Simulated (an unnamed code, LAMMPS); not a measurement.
**Li+ BF4- in ethylene carbonate and dimethyl sulfoxide and propylene carbonate at 380 K (188 atoms): cheaper and dearer calculations compared**

One fixed geometry of Li+ BF4- in ethylene carbonate and dimethyl sulfoxide and propylene carbonate at 380 K (188 atoms) is solved on a ladder of settings. A setting counts as converged where the r.m.s. difference of forces stays under 1 % of the r.m.s. force.

Calculated with the unnamed code; Kohn-Sham DFT, PBE+D3(BJ), PAW (set soft_2), plane waves.

This is a report of a sequence of runs, with most program output left out.

## (1) The structure

The cell holds 188 atoms: 44 C, 34 O, 76 H, 4 S, 5 B, 20 F and 5 Li. Cell: a = 13.287 Å, b = 13.287 Å, c = 13.287 Å, α = 90.0°, β = 90.0°, γ = 90.0°. 4 ethylene carbonate, 4 dimethyl sulfoxide, 6 propylene carbonate, 5 Li+, 5 BF4- placed at random, at 1.24 g/cm³; overlaps pushed apart, then 10 ps at 550 K with stiff harmonic cages for PF6 and BF4 with UFF radii; Joung-Cheatham ions (J. Phys. Chem. B 112, 9020 (2008)); MMFF94 bonds, angles, torsions, charges and radii (Halgren, J. Comput. Chem. 17, 490 (1996)) in harmonic and 12-6 forms; charges of ions scaled by 0.8. Snapshot after 30 ps at 380 K and fixed volume.

What the set-up can't give: The network of contacts between molecules at the start is that of the classical potential that made the cell, and needn't be the one that DFT or experiment would give. The density was typed from a rule of thumb and may lie off the real one at this temperature. Only the Γ point is sampled in the main run, in a cell whose shortest periodic width is 13 Å.

## (2) Making the structure

A classical potential makes the cell.

This step: classical MD, stiff harmonic cages for PF6 and BF4 with UFF radii; Joung-Cheatham ions (J. Phys. Chem. B 112, 9020 (2008)); MMFF94 bonds, angles, torsions, charges and radii (Halgren, J. Comput. Chem. 17, 490 (1996)) in harmonic and 12-6 forms; charges of ions scaled by 0.8 (LAMMPS 22 Jul 2025 - Update 4).

File in.lmp:

```
# Li+ BF4- in ethylene carbonate and dimethyl sulfoxide and propylene carbonate
units real
atom_style full
boundary p p p
bond_style harmonic
angle_style harmonic
dihedral_style opls
improper_style harmonic
special_bonds lj 0 0 0.5 coul 0 0 0.75
read_data data.lmp
neigh_modify delay 0 every 1 check yes one 4000
comm_modify cutoff 12.0
timestep 0.5
thermo_style custom step time temp pe press density
thermo_modify norm yes
# push overlapping molecules apart
pair_style soft 2.6
pair_coeff * * 0.0
variable a equal ramp(1,60)
fix ad all adapt 1 pair soft a * * v_a
velocity all create 550 706453 mom yes dist gaussian
fix lim all nve/limit 0.03
fix lan all langevin 550 550 50 706454 zero yes
thermo 1000
run 3000 post no
unfix ad
pair_style lj/cut/coul/long 9.0
pair_modify mix arithmetic tail yes
pair_coeff 1 1 0.0678 3.3680   # C
pair_coeff 2 2 0.0763 3.0430   # O
pair_coeff 3 3 0.0678 3.4070   # C
pair_coeff 4 4 0.0763 2.9870   # O
pair_coeff 5 5 0.0216 2.5400   # H
pair_coeff 6 6 0.2681 3.6400   # S
# [... 21 lines left out ...]
compute msd all msd com yes
thermo 7500
fix md all nvt temp 380 380 100
run 30000 post no
print "== T380: mean square displacement over the hold $(c_msd[4]:%.2f) A^2"
unfix md
uncompute msd
write_dump all custom T380.dump id type xs ys zs modify sort id
```

Launch:

```sh
> lmp -in in.lmp -log none -nocite
```

The input also reads data.lmp (atoms, bonds and types; not printed here).

## (3) Plane-wave single point

The first run fixes the reference, at a cutoff of 420 eV.

File input.yaml:

```yaml
crystal:
  lattice:
    - [13.28698, 0.0, 0.0]
    - [0.0, 13.28698, 0.0]
    - [0.0, 0.0, 13.28698]
  atoms:
    - { symbol: C, position: [0.89774, 0.70046, 0.48799] }
    - { symbol: C, position: [0.83808, 0.62729, 0.4155] }
    - { symbol: C, position: [0.89812, 0.54383, 0.37445] }
    - { symbol: O, position: [0.93221, 0.58797, 0.28881] }
    - { symbol: C, position: [0.86031, 0.65825, 0.25549] }
    - { symbol: O, position: [0.8433, 0.69188, 0.17414] }
    - { symbol: O, position: [0.80154, 0.68636, 0.33607] }
    - { symbol: H, position: [0.85321, 0.76391, 0.50022] }
    - { symbol: H, position: [0.91199, 0.67048, 0.56241] }
    - { symbol: H, position: [0.96483, 0.72732, 0.44697] }
    - { symbol: H, position: [0.77653, 0.58987, 0.45632] }
    - { symbol: H, position: [0.95528, 0.5219, 0.42377] }
    - { symbol: H, position: [0.84743, 0.48204, 0.36123] }
    - { symbol: C, position: [0.57466, 0.93109, 0.75921] }
    - { symbol: C, position: [0.67452, 0.87339, 0.7714] }
    - { symbol: C, position: [0.66247, 0.76983, 0.81108] }
    - { symbol: O, position: [0.67205, 0.77973, 0.914] }
    - { symbol: C, position: [0.75139, 0.85242, 0.92087] }
    - { symbol: O, position: [0.80186, 0.86552, 0.99482] }
    - { symbol: O, position: [0.74265, 0.91469, 0.84185] }
    - { symbol: H, position: [0.53614, 0.9376, 0.83372] }
    - { symbol: H, position: [0.58241, 0.01082, 0.7343] }
    - { symbol: H, position: [0.52469, 0.89737, 0.69774] }
    - { symbol: H, position: [0.70783, 0.87779, 0.69687] }
    - { symbol: H, position: [0.58329, 0.74802, 0.79751] }
    - { symbol: H, position: [0.71427, 0.71593, 0.77043] }
    - { symbol: C, position: [0.77792, 0.10005, 0.62699] }
    - { symbol: C, position: [0.74172, 0.06125, 0.52559] }
    - { symbol: C, position: [0.68215, 0.14675, 0.47319] }
    - { symbol: O, position: [0.58176, 0.1156, 0.484] }
    - { symbol: C, position: [0.57846, 0.01943, 0.51048] }
    - { symbol: O, position: [0.49975, 0.96944, 0.51683] }
    [... 150 atom lines left out ...]
    - { symbol: F, position: [0.58659, 0.22832, 0.11316] }
    - { symbol: Li, position: [0.0153, 0.07055, 0.3379] }
    - { symbol: Li, position: [0.45001, 0.84981, 0.46916] }
    - { symbol: Li, position: [0.64994, 0.23589, 0.96683] }
    - { symbol: Li, position: [0.10535, 0.28243, 0.39553] }
    - { symbol: Li, position: [0.88732, 0.78335, 0.06512] }
kpoints:
  mp_grid: { grid: [1, 1, 1] }
hamiltonian:
  xc: pbe
  dispersion: d3bj
scf:
  occupations: { method: fixed }
output:
  forces: true
  stress: true
  populations: intrinsic
  dos:
    method: { smearing: { sigma: 0.1 } }
    de: 0.1
    projected: { site_lists: { B: [B], C: [C], F: [F], H: [H], Li: [Li] } }
  eigenvalues: true
  write_density: true
  write_potential: true
  volumetric_format: npy
```

Launch:

```sh
> dft run input.yaml --threads 8 --pin off --max-ram 15872MiB --backend cpu --events-out ev --progress --plain --runs-dir out
```

The job ended after 14 s (8 threads of Intel Xeon Platinum 8559C (Emerald Rapids), shared host; peak memory 3.6 GiB).

The program notes that the exchange-correlation potential is rough where the density is thin.

Numbers from this run:

```yaml
free_energy: -53142.1829 eV
free_energy_per_atom: -282.6712 eV/atom
scf_cycles: 11
pressure: 2.577 GPa
r_m_s_force_component: 1.083 eV/Å
longest_force: 5.973 eV/Å
fermi_energy: -0.02844 eV
spacing_of_highest_filled_and_lowest_empty_level: 3.192 eV
```

The r.m.s. force component of 1.1 eV/Å and the pressure of 2.6 GPa set the scale for the differences below.

## (4) Support functions medium

The cell is solved in localised support functions. Besides, the program derives a nominal cutoff of 631 eV for this run, against the reference's 420.

This step: Kohn-Sham DFT, PBE+D3(BJ), PAW (set soft_2), localised support functions (medium) (unnamed code).

input.yaml, the sections that differ from step 3:

```yaml
scf:
  occupations: { method: fixed }
  eigensolver: { kind: { support_functions: { accuracy: medium } } }
  max_iter: 150
output:
  forces: true
  stress: true
  populations: true
  dos:
    method: { smearing: { sigma: 0.1 } }
    de: 0.1
    projected: { site_lists: { B: [B], C: [C], F: [F], H: [H], Li: [Li] } }
  eigenvalues: true
# crystal, kpoints, hamiltonian: as in step 3
```

Elapsed: 2 min, on 8 threads; peak memory 7.3 GiB.

The program notes that the band table was not solved further than the SCF left it and it switched symmetry off.

Keys that differ from the reference: support_functions.accuracy = "medium" and scf.max_iter = 150.

Forces differ from the reference by 5.5 meV/Å r.m.s., 0.51 % of their size, within a tolerance of 1 %; the energy by -4.7 meV/atom and the pressure by -0.022 GPa. It took 2 min and 17 cycles; the reference's time can't be set against it, since the two runs asked for unlike analyses.

## (5) Support functions low

With localised support functions most steps grow linearly with size, though the diagonalisation grows faster unless the density matrix is cut; this run measures error and cost at this size.

This step: Kohn-Sham DFT, PBE+D3(BJ), PAW (set soft_2), localised support functions (low) (unnamed code).

input.yaml: that of step 4 with these lines changed.

```diff
@@ -14,3 +14,3 @@
   occupations: { method: fixed }
-  eigensolver: { kind: { support_functions: { accuracy: medium } } }
+  eigensolver: { kind: { support_functions: { accuracy: low } } }
   max_iter: 150
```

Elapsed: 1.8 min, on 8 threads; peak memory 7 GiB.

Keys that differ from the reference: support_functions.accuracy = "low" and scf.max_iter = 150.

Forces differ from the reference by 5.5 meV/Å r.m.s., 0.51 % of their size, within a tolerance of 1 %; the energy by -4.7 meV/atom and the pressure by -0.022 GPa. It took 1.8 min and 15 cycles; the reference's time can't be set against it, since the two runs asked for unlike analyses.

## (6) K-mesh 2×2×2

A denser mesh tests the sampling of the Brillouin zone.

This step: Kohn-Sham DFT, PBE+D3(BJ), PAW (set soft_2), plane waves (unnamed code).

input.yaml, the sections that differ from step 5:

```yaml
kpoints:
  mp_grid: { grid: [2, 2, 2] }
scf:
  occupations: { method: fixed }
output:
  forces: true
  stress: true
  populations: intrinsic
  dos:
    method: { smearing: { sigma: 0.15 } }
    de: 0.1
    projected: { site_lists: { B: [B], C: [C], F: [F], H: [H], Li: [Li] } }
  eigenvalues: true
# crystal, hamiltonian: as in step 5
```

The job ended after 2.3 min (8 threads; peak memory 12 GiB; 17 min of CPU time).

The program notes that it cut back its work space to fit the memory limit.

Forces differ from the reference by 0.21 meV/Å r.m.s., 0.019 % of their size, well within a tolerance of 1 %. It took 2.3 min and 11 cycles; the reference's time can't be set against it, since the two runs asked for unlike analyses.

## (7) Own harder PAW set (1050 eV)

The potentials are swapped, which tests an error that a higher cutoff doesn't remove. Both sets freeze the same number of core electrons. Besides, the cutoff goes from 420 to 1050 eV.

This step: Kohn-Sham DFT, PBE+D3(BJ), PAW (dft set), plane waves (unnamed code).

input.yaml, the sections that differ from step 6:

```yaml
kpoints:
  mp_grid: { grid: [1, 1, 1] }
hamiltonian:
  xc: pbe
  dispersion: d3bj
  pseudopotentials: { kind: paw, source: dft }
output:
  forces: true
  stress: true
  populations: true
  dos:
    method: { smearing: { sigma: 0.15 } }
    de: 0.1
    projected: { site_lists: { B: [B], C: [C], F: [F], H: [H], Li: [Li] } }
  eigenvalues: true
# crystal, scf: as in step 6
```

Elapsed: 94 s, on 8 threads; peak memory 13 GiB.

Keys that differ from the reference: hamiltonian.pseudopotentials.kind = "paw" and hamiltonian.pseudopotentials.source = "dft".

Forces differ from the reference by 11 meV/Å r.m.s., 1.0 % of their size. It took 94 s and 17 cycles; the reference's time can't be set against it, since the two runs asked for unlike analyses.

## (8) Cutoff 600 eV

The basis is enlarged, to see how much basis error the reference still holds. It goes from 420 to 600 eV.

This step: Kohn-Sham DFT, PBE+D3(BJ), PAW (set soft_2), plane waves (unnamed code).

input.yaml, the sections that differ from step 7:

```yaml
hamiltonian:
  xc: pbe
  dispersion: d3bj
output:
  forces: true
  stress: true
  populations: true
  dos:
    method: { smearing: { sigma: 0.08 } }
    de: 0.1
    projected: { site_lists: { B: [B], C: [C], F: [F], H: [H], Li: [Li] } }
  eigenvalues: true
basis:
  ecutwfc: "600 eV"
# crystal, kpoints, scf: as in step 7
```

Elapsed: 21 s, on 8 threads; peak memory 5.6 GiB.

Forces differ from the reference by 4.6 meV/Å r.m.s., 0.42 % of their size, within a tolerance of 1 %; the energy by -3.6 meV/atom. It took 21 s and 11 cycles; the reference's time can't be set against it, since the two runs asked for unlike analyses.

## (9) Spin polarised

Spin is switched on, but no starting moments are typed.

input.yaml: that of step 8 with these lines changed.

```diff
@@ -14,2 +14,3 @@
   occupations: { method: fixed }
+  lower_state_search: "off"
 output:
@@ -23,3 +24,3 @@
   eigenvalues: true
-basis:
-  ecutwfc: "600 eV"
+magnetization:
+  spin_polarized: true
```

The job ended after 15 s (8 threads; peak memory 4.1 GiB).

The program notes that spin was on with no starting moments.

Keys that differ from the reference: magnetization.spin_polarized = true and scf.lower_state_search = "off".

Forces differ from the reference by 0.017 meV/Å r.m.s., 0.0015 % of their size. The run ended on the unpolarised solution; from a start without moments that doesn't show that none is preferred.

The run gave:

| Property | Result |
| --- | --- |
| free energy | -53142.1829 eV |
| free energy per atom | -282.6712 eV/atom |
| SCF cycles | 12 |
| pressure | 2.577 GPa |
| r.m.s. force component | 1.083 eV/Å |
| longest force | 5.973 eV/Å |
| Fermi energy | -0.02843 eV |
| gap (highest filled to lowest empty level) | 3.192 eV |
| spilling of the projection | 0.01257 |

Length of the force by element:

```csv
element,coordination,atoms,mean length of the force (eV/Å),spread,least,most
B,all,5,1.87,0.513,1.44,2.80
C,all,44,2.44,1.18,0.529,5.97
F,all,20,1.27,0.646,0.523,2.95
H,all,76,1.04,0.558,0.111,2.57
Li,all,5,0.549,0.258,0.223,0.995
O,all,34,1.73,1.02,0.215,4.85
S,all,4,2.64,1.25,1.23,4.48
```

Löwdin charges by element (they lack the spilled electrons, 0.043 e an atom on average):

```csv
element,coordination,atoms,mean charge (e),spread,least,most
B,all,5,0.881,0.0107,0.864,0.895
C,all,44,-0.0188,0.463,-0.618,0.724
F,all,20,-0.388,0.0201,-0.422,-0.337
H,all,76,0.212,0.0175,0.175,0.250
Li,all,5,0.777,0.015,0.759,0.798
O,all,34,-0.371,0.177,-0.828,-0.221
S,all,4,1.23,0.0178,1.21,1.26
```

Density of states as counts of states in windows of 1 eV (from the Fermi level), total and the larger projections:

```csv
from (eV),to (eV),total up,total down,C p,F p,H s
-10,-9,5.6,5.6,3.9,0.0,1.8
-9,-8,16.7,16.7,9.9,5.2,3.0
-8,-7,19.9,19.9,11.5,7.5,5.0
-7,-6,36.3,36.3,19.0,17.7,7.1
-6,-5,26.2,26.2,20.2,3.9,7.8
-5,-4,39.0,39.0,20.9,22.9,10.2
-4,-3,31.7,31.7,9.7,29.8,5.1
-3,-2,35.8,35.8,7.7,22.6,4.9
-2,-1,6.2,6.2,2.2,1.4,0.9
-1,0,2.7,2.7,0.5,0.0,0.2
0,1,0.4,0.4,0.1,0.0,0.0
1,3,0.0,0.0,0.0,0.0,0.0
3,4,8.1,8.1,7.8,0.0,0.8
4,5,15.5,15.5,6.8,0.1,4.9
```

The curve was stored every 0.10 eV, coarse against its broadening of 0.08 eV, so these counts are rough.

With fixed occupations the program's Fermi level is the highest filled level; weight inside the gap is the broadening of levels at its edges.

Between -26 and -10 eV lie 199 more states.

Not all projections were asked for or kept, so they needn't add up to the total.

The levels nearest the highest filled one (over half full), pooled over k-points and spins:

```csv
level less the highest filled one (eV),occupation
-0.675,1
-0.675,1
-0.647,1
-0.647,1
0,1
0,1
3.19,0
3.19,0
3.28,0
3.28,0
3.60,0
3.60,0
```

## (10) Functional r2SCAN+D3(BJ) (500 eV)

The meta-GGA r2SCAN uses the kinetic energy density as well as the density and its gradient. Besides, the parameters of the dispersion term change with the functional and the cutoff goes from 420 to 500 eV.

This step: Kohn-Sham DFT, r2SCAN+D3(BJ), PAW (set soft_2), plane waves (unnamed code).

input.yaml, the sections that differ from step 9:

```yaml
hamiltonian:
  xc: r2scan
  dispersion: d3bj
scf:
  occupations: { method: fixed }
output:
  forces: true
  stress: true
  populations: true
  dos:
    method: { smearing: { sigma: 0.1 } }
    de: 0.1
    projected: { site_lists: { B: [B], C: [C], F: [F], H: [H], Li: [Li] } }
  eigenvalues: true
# crystal, kpoints: as in step 9
# magnetization: removed
```

It took 34 s on 8 threads; peak memory 7.1 GiB; 4.2 min of CPU time.

Notices of the run: dispersion damping borrowed.

Forces differ from the reference by 201 meV/Å r.m.s., 19 % of their size; the pressure by -1.9 GPa and the gap by +0.49 eV. It took 34 s and 11 cycles; the reference's time can't be set against it, since the two runs asked for unlike analyses.

## (11) Functional BLYP+D3(BJ)

BLYP pairs Becke exchange with LYP correlation, a common choice for molecules and liquids; it tends to underbind solids. Besides, the parameters of the dispersion term change with the functional.

This step: Kohn-Sham DFT, BLYP+D3(BJ), PAW (set soft_2), plane waves (unnamed code).

input.yaml: that of step 10 with these lines changed.

```diff
@@ -10,3 +10,3 @@
 hamiltonian:
-  xc: r2scan
+  xc: blyp
   dispersion: d3bj
@@ -19,3 +19,3 @@
   dos:
-    method: { smearing: { sigma: 0.1 } }
+    method: { smearing: { sigma: 0.15 } }
     de: 0.1
```

Elapsed: 13 s, on 8 threads; peak memory 3.6 GiB.

Forces differ from the reference by 151 meV/Å r.m.s., 14 % of their size; the pressure by +0.40 GPa and the gap by -0.016 eV.

(Part 1 of 2 ends here.)

[Logs are printed without paths, hosts, clocks, repeated set-up lines and the standing remarks that a program may print on its own settings, such as how far it seeks lower states.]

[Hosts, paths, dates, database ids (printed as entryN), source tags and the programs' standing remarks are cut or masked in the printed files.]

[The MMFF94 radii named for the starting cell were scaled by 0.96; in molecules described by MMFF94, hydrogen bound to N, O or S took a small fixed 12-6 site in their place.]
